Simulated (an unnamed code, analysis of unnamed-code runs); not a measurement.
Some values are withheld and marked by numbers in brackets.

## Spin states of V_Li in Li2ZnCl4 (Fd-3m)

The cell holds 55 atoms: 15 Li, 8 Zn and 32 Cl. Its edges and angles: a = 10.232 Å, b = 10.232 Å, c = 10.232 Å, α = 90.0°, β = 90.0°, γ = 90.0°. It derives from Li2ZnCl4 (space group Fd-3m). Nearest the centre at fractional (0.625, 0.625, 0.625): Cl50 at 2.53 Å, Cl55 at 2.53 Å, Cl39 at 2.53 Å, Cl47 at 2.54 Å, Cl25 at 2.54 Å, Cl43 at 2.54 Å, Li14 at 3.50 Å, Li1 at 3.51 Å.

- method: plane-wave PAW DFT, PBEsol; single point of a defect supercell from a chosen pattern of moments, total moment held; PAW set soft_1 (and 1 further level or step)
- program: the unnamed code and analysis of the unnamed code runs 0.2.0
- settings of one run: cutoff 420 eV, 1×1×1 k-mesh, smearing width 0.01 eV, host energy dense -1134.41 eV/atom, host miss at planned k 0.00644453 eV/atom, planned k 1x1x1 Gamma-centred, pattern (1, 1, 0, 1), neighbours (49, 54, 38, 46), PAW set soft 1, cell from the host's, relaxed in a run of its own
- cost: 6 runs, 1.8 min in all on 4 threads of Arm Neoverse V2, shared host (the runs of this entry)
- notes: One k-point samples the zone, so gaps and level spacings can miss the band edges. What this leaves open: sampling at the zone centre alone can move energies of charged and open-shell states by tenths of an eV or more in cells of this size; PBEsol makes the gap too small and tends to spread out bound carriers.
- lowest total moment (PBEsol): 1 μB
- next total moment (PBEsol): [1]

Fill in the bracketed values.

[1] next total moment (PBEsol) (Li15Zn8Cl32 (V_Li)): 3 μB, 4.189 eV higher. Under PBEsol the 6 starts end in 2 distinct energies; a total of 1 μB lies lowest, 4.189 eV under 3 μB.

[Hosts, paths, dates, database ids (printed as entryN), source tags and the programs' standing remarks are cut or masked in the printed files.]
